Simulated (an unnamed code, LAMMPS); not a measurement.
## Amorphous Ge (65 atoms): a reference run and its variants

Density of this cell: 5.01 g/cm³. The cell holds 65 atoms: 65 Ge. Cell: a = 11.613 Å, b = 11.613 Å, c = 11.613 Å, α = 90.0°, β = 90.0°, γ = 90.0°. 65 atoms (65 Ge) placed at random at 5.01 g/cm³, melted at 3500 K for 10 ps at fixed volume with the Tersoff potential (Tersoff, Phys. Rev. B 39, 5566 (1989)). Quenched from 3500 K to 700 K at 5 K/ps and fixed volume, held 5 ps, then minimised at fixed cell.

Geometry: as built.

Reference run: Kohn-Sham DFT, PBE, PAW (set soft_2), plane waves (unnamed code), cutoff 420 eV, Γ point, gaussian smearing of 0.025 eV.

* r.m.s. force component: 0.214 eV/Å
* pressure: 1.18 GPa
* gap (highest filled to lowest empty level): 0.1903 eV
* SCF cycles: 14
* time: 38 s on 4 threads of Arm Neoverse V2, shared host

In doubt: the hybrid run may have settled on a false gap or state (in some of the runs), so the values of those runs are not to be relied on; a hybrid run on one k-point (in some of the runs), which bears on gaps, levels and energies.

Q: Estimate how much each variant changes the results, and its time and memory.
- functional HSE06
- functional r2SCAN (500 eV)
- functional LDA
- functional PBE0
- functional PBEsol

Each row is set against the plane-wave reference (Kohn-Sham DFT, PBE, PAW (set soft_2), plane waves; r.m.s. force component 0.214 eV/Å). Times are for 4 threads of Arm Neoverse V2, shared host. The reference's time includes grids, which some other runs skip.

```tsv
run	Δ force, r.m.s. (meV/Å)	share of r.m.s. force (%)	Δ pressure (GPa)	Δ gap (eV)	cycles	time	host memory (GiB)
reference	-	-	-	-	14	38 s	2.3
functional HSE06	74.2	34.6	-2.37	0.202	39	13 min	5.8
functional r2SCAN (500 eV)	81.4	38.1	-2.52	0.038	13	78 s	4.8
functional LDA	59.8	27.9	-4.29	-0.012	13	31 s	2.2
functional PBE0	83.2	38.9	-2.61	0.800	44	15 min	5.8
functional PBEsol	27.9	13.0	-2.69	-0.0104	14	34 s	2.3
```

Among the changes of functional, dispersion, potentials or spin set against this reference that can be judged, functional r2SCAN (500 eV) moves the forces most, by 81 meV/Å r.m.s. (38 %). Left aside, for changing more than the model or being in doubt: functional HSE06 (74 meV/Å) and functional PBE0 (83 meV/Å). 

[Logs are printed without paths, hosts, clocks, repeated set-up lines and the standing remarks that a program may print on its own settings, such as how far it seeks lower states.]

[Hosts, paths, dates, database ids (printed as entryN), source tags and the programs' standing remarks are cut or masked in the printed files.]
